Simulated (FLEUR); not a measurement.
# LiVS2: parallel and opposed starts, part 2 of 3

Wanted: the moments of LiVS2 and the energy of each order that was tried.

FLEUR MaX-R8.1; PBEsol; all-electron FLAPW, Dirac cores, scalar-relativistic bands.

So far, largest spin moment in the muffin-tin sphere (μB): step 2 (order 1, typed as ferro +) 1.45.

### 3. Order 2, typed as antiferro q=(0,1/2,0) +-

Reversing part of the moments tests the sign of the couplings between them.

The cell is doubled to 8 atoms to hold this order. The mesh is halved along the doubled vector, so that both cells sample the same points. The k list default-1 (kpts.xml, not shown) is a Γ-centred 8×4×4 mesh.

inp.xml

```
<?xml version="1.0" encoding="UTF-8" standalone="no"?>
<fleurInput fleurInputVersion="0.39">
   <comment>
      LiVS2
   </comment>
   <calculationSetup>
      <cutoffs Kmax="4.24" Gmax="12.7" GmaxXC="12.7" numbands="0"/>
      <scfLoop itmax="130" minDistance="0.00002" maxIterBroyd="15" imix="Anderson" alpha="0.05" precondParam="0.0" spinf="2.0" sdNocoIR="T"/>
      <coreElectrons ctail="T" frcor="F" kcrel="0" coretail_lmax="0"/>
      <xcFunctional name="PBEs" relativisticCorrections="F"/>
      <magnetism jspins="2"/>
      <soc l_soc="F" theta="0.0" phi="0.0" spav="F"/>
      <expertModes spex="0" secvar="F"/>
      <geometryOptimization l_f="F" forcealpha="1.0" forcemix="BFGS" epsdisp="0.00001" epsforce="0.00001"/>
      <ldaU l_linMix="F" mixParam="0.05" spinf="1.0"/>
   </calculationSetup>
   <cell>
      <bzIntegration valenceElectrons="52.0" mode="hist" fermiSmearingEnergy="0.00293995">
         <kPointListSelection listName="default-1"/>
         <xi:include xmlns:xi="http://www.w3.org/2001/XInclude" href="kpts.xml"> </xi:include>
      </bzIntegration>
      <xi:include xmlns:xi="http://www.w3.org/2001/XInclude" href="sym.xml"> </xi:include>
      <bulkLattice scale="1.0">
         <bravaisMatrix>
            <row-1>    6.3878412189853799     0.0000000000000000     0.0000000000000000</row-1>
            <row-2>   -6.3878412189853799    11.0640655419180014     0.0000000000000000</row-2>
            <row-3>    0.0000000000000000     0.0000000000000000    11.5993279254072590</row-3>
         </bravaisMatrix>
      </bulkLattice>
   </cell>
   <atomSpecies>
      <species name="Lithium (Li)" element="Li" atomicNumber="3">
         <mtSphere radius="2.8" gridPoints="925" logIncrement="0.011"/>
         <atomicCutoffs lmax="10" lnonsphr="8"/>
         <electronConfig flipSpins="F">
            <coreConfig>(1s1/2)</coreConfig>
            <valenceConfig>(2s1/2)</valenceConfig>
            <stateOccupation state="(2s1/2)" spinUp="0.500000" spinDown="0.500000"/>
         </electronConfig>
         <energyParameters s="2" p="2" d="3" f="4"/>
      </species>
      <species name="Vanadium (2.002" element="V" atomicNumber="23">
         <mtSphere radius="2.71" gridPoints="895" logIncrement="0.014"/>
         <atomicCutoffs lmax="10" lnonsphr="8"/>
         <electronConfig flipSpins="F">
            <coreConfig>(1s1/2) (2s1/2) (2p1/2) (2p3/2)</coreConfig>
            <valenceConfig>(3s1/2) (3p1/2) (3p3/2) (4s1/2) (3d3/2) (3d5/2)</valenceConfig>
            <stateOccupation state="(3d3/2)" spinUp="0.701" spinDown="0.499"/>
            <stateOccupation state="(3d5/2)" spinUp="1.8" spinDown="0.0"/>
         </electronConfig>
         <energyParameters s="4" p="4" d="3" f="4"/>
         <lo type="SCLO" l="0" n="3" eDeriv="0"/>
         <lo type="SCLO" l="1" n="3" eDeriv="0"/>
      </species>
      <species name="Vanadium (-2.002" element="V" atomicNumber="23">
         <mtSphere radius="2.71" gridPoints="895" logIncrement="0.014"/>
         <atomicCutoffs lmax="10" lnonsphr="8"/>
         <electronConfig flipSpins="F">
            <coreConfig>(1s1/2) (2s1/2) (2p1/2) (2p3/2)</coreConfig>
            <valenceConfig>(3s1/2) (3p1/2) (3p3/2) (4s1/2) (3d3/2) (3d5/2)</valenceConfig>
            <stateOccupation state="(3d3/2)" spinUp="0.499" spinDown="0.701"/>
            <stateOccupation state="(3d5/2)" spinUp="0.0" spinDown="1.8"/>
         </electronConfig>
         <energyParameters s="4" p="4" d="3" f="4"/>
         <lo type="SCLO" l="0" n="3" eDeriv="0"/>
         <lo type="SCLO" l="1" n="3" eDeriv="0"/>
      </species>
      <species name="Sulfur (S)" element="S" atomicNumber="16">
         <mtSphere radius="1.77" gridPoints="585" logIncrement="0.02"/>
         <atomicCutoffs lmax="6" lnonsphr="4"/>
         <electronConfig flipSpins="F">
            <coreConfig>(1s1/2) (2s1/2) (2p1/2) (2p3/2)</coreConfig>
            <valenceConfig>(3s1/2) (3p1/2) (3p3/2)</valenceConfig>
            <stateOccupation state="(3p1/2)" spinUp="0.666667" spinDown="0.666667"/>
            <stateOccupation state="(3p3/2)" spinUp="1.333333" spinDown="1.333333"/>
         </electronConfig>
         <energyParameters s="3" p="3" d="3" f="4"/>
      </species>
   </atomSpecies>
   <atomGroups>
      <atomGroup species="Lithium (Li)">
         <relPos label="                   1">.0000000000 .0000000000 1.000/2.000</relPos>
         <force calculate="T" relaxXYZ="TTT"/>
      </atomGroup>
      <atomGroup species="Lithium (Li)">
         <relPos label="                   2">.0000000000 1.000/2.000 1.000/2.000</relPos>
         <force calculate="T" relaxXYZ="TTT"/>
      </atomGroup>
      <atomGroup species="Vanadium (2.002">
         <relPos label="                   3">.0000000000 .0000000000 .0000000000</relPos>
         <force calculate="T" relaxXYZ="TTT"/>
      </atomGroup>
      <atomGroup species="Vanadium (-2.002">
         <relPos label="                   4">.0000000000 1.000/2.000 .0000000000</relPos>
         <force calculate="T" relaxXYZ="TTT"/>
      </atomGroup>
      <atomGroup species="Sulfur (S)">
         <relPos label="                   5">1.000/3.000 1.000/3.000 .2350000000</relPos>
         <relPos label="                   8">-1.000/3.000 -1.000/3.000 -.2350000000</relPos>
         <force calculate="T" relaxXYZ="TTT"/>
      </atomGroup>
      <atomGroup species="Sulfur (S)">
         <relPos label="                   6">1.000/3.000 -1.000/6.000 .2350000000</relPos>
         <relPos label="                   7">-1.000/3.000 1.000/6.000 -.2350000000</relPos>
         <force calculate="T" relaxXYZ="TTT"/>
      </atomGroup>
   </atomGroups>
   <output dos="F" band="F" slice="F">
      <bandDOS minEnergy="-.5*Htr" maxEnergy="0.5*Htr" sigma="0.015" storeEVData="T"/>
      <plotting iplot="0" polar="F">
         <plot TwoD="T" vec1="  1.0  0.0  0.0" vec2="  0.0  1.0  0.0" vec3="  0.0  0.0  1.0" zero="  0.0  0.0  0.0" file="plot"/>
      </plotting>
      <moessbauerParams electricFieldGradient="F" isomerShift="F" coreHyperfine="F" valenceHyperfine="F"/>
   </output>
</fleurInput>
```

crystal.txt

```
LiVS2
&input film=F cartesian=F /
3.38030000000  0.00000000000  0.00000000000
-3.38030000000  5.85485134480  0.00000000000
0.00000000000  0.00000000000  6.13810000000
1.8897261246
1.0 1.0 1.0

8
3 0.00000000000  0.00000000000  0.50000000000
3 0.00000000000  0.50000000000  0.50000000000
23 0.00000000000  0.00000000000  0.00000000000 : 2.002
23 0.00000000000  0.50000000000  0.00000000000 : -2.002
16 0.33333333340  0.33333333340  0.23500000000
16 0.33333333335  0.83333333335  0.23500000000
16 0.66666666665  0.16666666665  0.76500000000
16 0.66666666660  0.66666666660  0.76500000000

&kpt div1=8 div2=4 div3=4 gamma=T /
```

Command:

```sh
$ OMP_NUM_THREADS=1 inpgen -f crystal.txt > inpgen.log  # inp.xml is then edited as shown
$ OMP_NUM_THREADS=1 mpirun -n 4 fleur_MPI > fleur.log
```

Output:

```text
[banner, memory and clock lines left out]
Welcome to FLEUR        (www.flapw.de)
      MaX-Release 8.1          (www.max-centre.eu)

 ========== k-point set info ==========
 Selected k-point list: default-1
 k-point list type: mesh
 8 x 4 x 4
 Number of k points: 68

 ------------Calculation Setup---------------------------
 Number of PE/node        :            4
 Number of OMP-threads    :            1
 k-points in parallel     :            4
 pe's per k-point         :            1
 No of k-point loops      :           17
 Eigenvalue solver        :       lapack
 Number of basis functions:         1144
 Approximate size of matrices (H+S) per k-point:         0.020 GB
Nuclear radius smaller than smallest radial mesh point for atom type 1 -- skipping its core isomer shift
Nuclear radius smaller than smallest radial mesh point for atom type 2 -- skipping its core isomer shift
 Iteration:     1   Distance:      10.58502547 me/bohr^3
Nuclear radius smaller than smallest radial mesh point for atom type 1 -- skipping its core isomer shift
Nuclear radius smaller than smallest radial mesh point for atom type 2 -- skipping its core isomer shift
 Iteration:     2   Distance:       9.28517130 me/bohr^3
Nuclear radius smaller than smallest radial mesh point for atom type 1 -- skipping its core isomer shift
Nuclear radius smaller than smallest radial mesh point for atom type 2 -- skipping its core isomer shift
 Iteration:     3   Distance:       5.67863885 me/bohr^3
Nuclear radius smaller than smallest radial mesh point for atom type 1 -- skipping its core isomer shift
Nuclear radius smaller than smallest radial mesh point for atom type 2 -- skipping its core isomer shift
 Iteration:     4   Distance:       5.27885526 me/bohr^3
Nuclear radius smaller than smallest radial mesh point for atom type 1 -- skipping its core isomer shift
Nuclear radius smaller than smallest radial mesh point for atom type 2 -- skipping its core isomer shift
 Iteration:     5   Distance:       2.44690881 me/bohr^3
Nuclear radius smaller than smallest radial mesh point for atom type 1 -- skipping its core isomer shift
Nuclear radius smaller than smallest radial mesh point for atom type 2 -- skipping its core isomer shift
 Iteration:     6   Distance:       1.13641139 me/bohr^3
Nuclear radius smaller than smallest radial mesh point for atom type 1 -- skipping its core isomer shift
Nuclear radius smaller than smallest radial mesh point for atom type 2 -- skipping its core isomer shift
 Iteration:     7   Distance:       0.86473142 me/bohr^3
Nuclear radius smaller than smallest radial mesh point for atom type 1 -- skipping its core isomer shift
Nuclear radius smaller than smallest radial mesh point for atom type 2 -- skipping its core isomer shift
 Iteration:     8   Distance:       0.41301850 me/bohr^3
Nuclear radius smaller than smallest radial mesh point for atom type 1 -- skipping its core isomer shift
Nuclear radius smaller than smallest radial mesh point for atom type 2 -- skipping its core isomer shift
 Iteration:     9   Distance:       0.36363871 me/bohr^3
Nuclear radius smaller than smallest radial mesh point for atom type 1 -- skipping its core isomer shift
Nuclear radius smaller than smallest radial mesh point for atom type 2 -- skipping its core isomer shift
 Iteration:    10   Distance:       0.16855681 me/bohr^3
Nuclear radius smaller than smallest radial mesh point for atom type 1 -- skipping its core isomer shift
Nuclear radius smaller than smallest radial mesh point for atom type 2 -- skipping its core isomer shift
 Iteration:    11   Distance:       0.18499284 me/bohr^3
Nuclear radius smaller than smallest radial mesh point for atom type 1 -- skipping its core isomer shift
Nuclear radius smaller than smallest radial mesh point for atom type 2 -- skipping its core isomer shift
 Iteration:    12   Distance:       0.04877647 me/bohr^3
Nuclear radius smaller than smallest radial mesh point for atom type 1 -- skipping its core isomer shift
Nuclear radius smaller than smallest radial mesh point for atom type 2 -- skipping its core isomer shift
 Iteration:    13   Distance:       0.06363953 me/bohr^3
Nuclear radius smaller than smallest radial mesh point for atom type 1 -- skipping its core isomer shift
Nuclear radius smaller than smallest radial mesh point for atom type 2 -- skipping its core isomer shift
 Iteration:    14   Distance:       0.02392672 me/bohr^3
Nuclear radius smaller than smallest radial mesh point for atom type 1 -- skipping its core isomer shift
Nuclear radius smaller than smallest radial mesh point for atom type 2 -- skipping its core isomer shift
 Iteration:    15   Distance:       0.01908382 me/bohr^3
[... lines left out ...]
 Iteration:    16   Distance:       0.01936514 me/bohr^3
[... lines left out ...]
 Iteration:    17   Distance:       0.01936087 me/bohr^3
[... lines left out ...]
 Iteration:    18   Distance:       0.01742141 me/bohr^3
[... lines left out ...]
 Iteration:    19   Distance:       0.00264842 me/bohr^3
[... lines left out ...]
 Iteration:    20   Distance:       0.00101666 me/bohr^3
[... lines left out ...]
 Iteration:    21   Distance:       0.00087508 me/bohr^3
[... lines left out ...]
 Iteration:    22   Distance:       0.00030932 me/bohr^3
Nuclear radius smaller than smallest radial mesh point for atom type 1 -- skipping its core isomer shift
Nuclear radius smaller than smallest radial mesh point for atom type 2 -- skipping its core isomer shift
 Iteration:    23   Distance:       0.00020799 me/bohr^3
Nuclear radius smaller than smallest radial mesh point for atom type 1 -- skipping its core isomer shift
Nuclear radius smaller than smallest radial mesh point for atom type 2 -- skipping its core isomer shift
 Iteration:    24   Distance:       0.00011683 me/bohr^3
Nuclear radius smaller than smallest radial mesh point for atom type 1 -- skipping its core isomer shift
Nuclear radius smaller than smallest radial mesh point for atom type 2 -- skipping its core isomer shift
 Iteration:    25   Distance:       0.00004187 me/bohr^3
Nuclear radius smaller than smallest radial mesh point for atom type 1 -- skipping its core isomer shift
Nuclear radius smaller than smallest radial mesh point for atom type 2 -- skipping its core isomer shift
 Iteration:    26   Distance:       0.00001560 me/bohr^3

 ********************************************************************
 Run finished successfully
 Stop message:
   all done
 ********************************************************************

--- out.xml (last complete iteration) ---
<iteration numberForCurrentRun="   26" overallNumber="   26">
         [... left out ...]
         <bandgap value="0.0000000950" units="eV"/>
         <sumValenceSingleParticleEnergies value="-19.2926896579" units="Htr"/>
         <FermiEnergy value="0.2748023553" units="Htr"/>
         <valenceDensity>
            <mtCharges spin="1">
               <mtCharge atomType="1" total="0.6162478" s="0.1433014" p="0.2953859" d="0.1248784" f="0.0374120"/>
               <mtCharge atomType="2" total="0.6174817" s="0.1454334" p="0.2965549" d="0.1239329" f="0.0365981"/>
               <mtCharge atomType="3" total="7.0186352" s="1.2033069" p="3.3036662" d="2.4356838" f="0.0582183"/>
               <mtCharge atomType="4" total="5.5395085" s="1.1913884" p="3.2844027" d="0.9857826" f="0.0588321"/>
               <mtCharge atomType="5" total="1.5551048" s="0.5634145" p="0.9783790" d="0.0126002" f="0.0006226"/>
               <mtCharge atomType="6" total="1.5521305" s="0.5632283" p="0.9735147" d="0.0145279" f="0.0007559"/>
            </mtCharges>
            <mtCharges spin="2">
               <mtCharge atomType="1" total="0.6174817" s="0.1454334" p="0.2965549" d="0.1239329" f="0.0365981"/>
               <mtCharge atomType="2" total="0.6162478" s="0.1433014" p="0.2953859" d="0.1248784" f="0.0374120"/>
               <mtCharge atomType="3" total="5.5395085" s="1.1913884" p="3.2844027" d="0.9857826" f="0.0588321"/>
               <mtCharge atomType="4" total="7.0186350" s="1.2033069" p="3.3036662" d="2.4356835" f="0.0582183"/>
               <mtCharge atomType="5" total="1.5521305" s="0.5632283" p="0.9735147" d="0.0145279" f="0.0007559"/>
               <mtCharge atomType="6" total="1.5551048" s="0.5634145" p="0.9783790" d="0.0126002" f="0.0006226"/>
            </mtCharges>
            <spinDependentCharge spin="1" total="26.0000001" interstitial="5.9936562" mtSpheres="20.0063440"/>
            <spinDependentCharge spin="2" total="25.9999999" interstitial="5.9936561" mtSpheres="20.0063437"/>
            <totalCharge value="52.0000000000"/>
         </valenceDensity>
         [... left out ...]
         <magneticMomentsInMTSpheres units="muBohr">
            <globalMagMoment atomType="1" vec="0.00000   0.00000  -0.00123"/>
            <localMagMoment atomType="1" vec="0.00000   0.00000  -0.00123"/>
            <globalMagMoment atomType="2" vec="0.00000   0.00000   0.00123"/>
            <localMagMoment atomType="2" vec="0.00000   0.00000   0.00123"/>
            <globalMagMoment atomType="3" vec="0.00000   0.00000   1.47913"/>
            <localMagMoment atomType="3" vec="0.00000   0.00000   1.47913"/>
            <globalMagMoment atomType="4" vec="0.00000   0.00000  -1.47913"/>
            <localMagMoment atomType="4" vec="0.00000   0.00000  -1.47913"/>
            <globalMagMoment atomType="5" vec="0.00000   0.00000   0.00297"/>
            <localMagMoment atomType="5" vec="0.00000   0.00000   0.00297"/>
            <globalMagMoment atomType="6" vec="0.00000   0.00000  -0.00297"/>
            <localMagMoment atomType="6" vec="0.00000   0.00000  -0.00297"/>
         </magneticMomentsInMTSpheres>
         [... left out ...]
         <totalEnergy value="    -3506.1735556220" units="Htr">
            <sumOfEigenvalues value="    -1999.2715040439">
               <coreElectrons value="-1979.9788143860"/>
               <valenceElectrons value="-19.2926896579"/>
            </sumOfEigenvalues>
            <densityCoulombPotentialIntegral value="-5279.6256132432"/>
            <densityEffectivePotentialIntegral value="-5531.2602152514"/>
            <chargeDenXCDenIntegral value="-192.5639743380"/>
            <FockExchangeEnergyValence value="0.0000000000"/>
            <FockExchangeEnergyCore value="0.0000000000"/>
         [... left out ...]
            <tkbTimesEntropy value="0.0040754492"/>
            <freeEnergy value="-3506.1776310712"/>
            <extrapolationTo0K value="-3506.1755933466"/>
         </totalEnergy>
         <densityConvergence units="me/bohr^3">
            <chargeDensity spin="1" distance="0.0000089984"/>
            <chargeDensity spin="2" distance="0.0000104522"/>
            <overallChargeDensity distance="0.0000117048"/>
            <spinDensity distance="0.0000156025"/>
         </densityConvergence>
      </iteration>
```

Run time: 9.2 min. Hardware: 4 MPI ranks of Arm Neoverse V2, shared host; peak memory 1 GiB; 37 min of CPU time.

Spin moment in the muffin-tin sphere by atom:

```
atom  spin moment in the muffin-tin sphere (μB)
 Li1                                       0.00
 Li2                                       0.00
  V3                                       1.48
  V4                                      -1.48
  S5                                       0.00
  S6                                       0.00
  S7                                       0.00
  S8                                       0.00
```

This step gave:

| Item | Value |
| --- | --- |
| free energy | -95407.9538 eV |
| program's band gap on this mesh (in a metal only a level spacing) | 9.50e-8 eV |
| magnetization | 0 μB |
| final state | antiferromagnetic |

It lies 104 meV a seeded atom under the first start, and its largest moment is 1.48 μB against 1.45 μB.

[end of part 2 of 3]

[Logs and program files are shortened in this print: banners, set-up blocks, solver, clock and traceback lines can be left out without a mark of their own.]

[Logs are printed without paths, hosts, clocks, repeated set-up lines and the standing remarks that a program may print on its own settings, such as how far it seeks lower states.]

[Hosts, paths, dates, database ids (printed as entryN), source tags and the programs' standing remarks are cut or masked in the printed files.]

[Where a cell is said to come from a database of computed structures, the database is the Materials Project.]
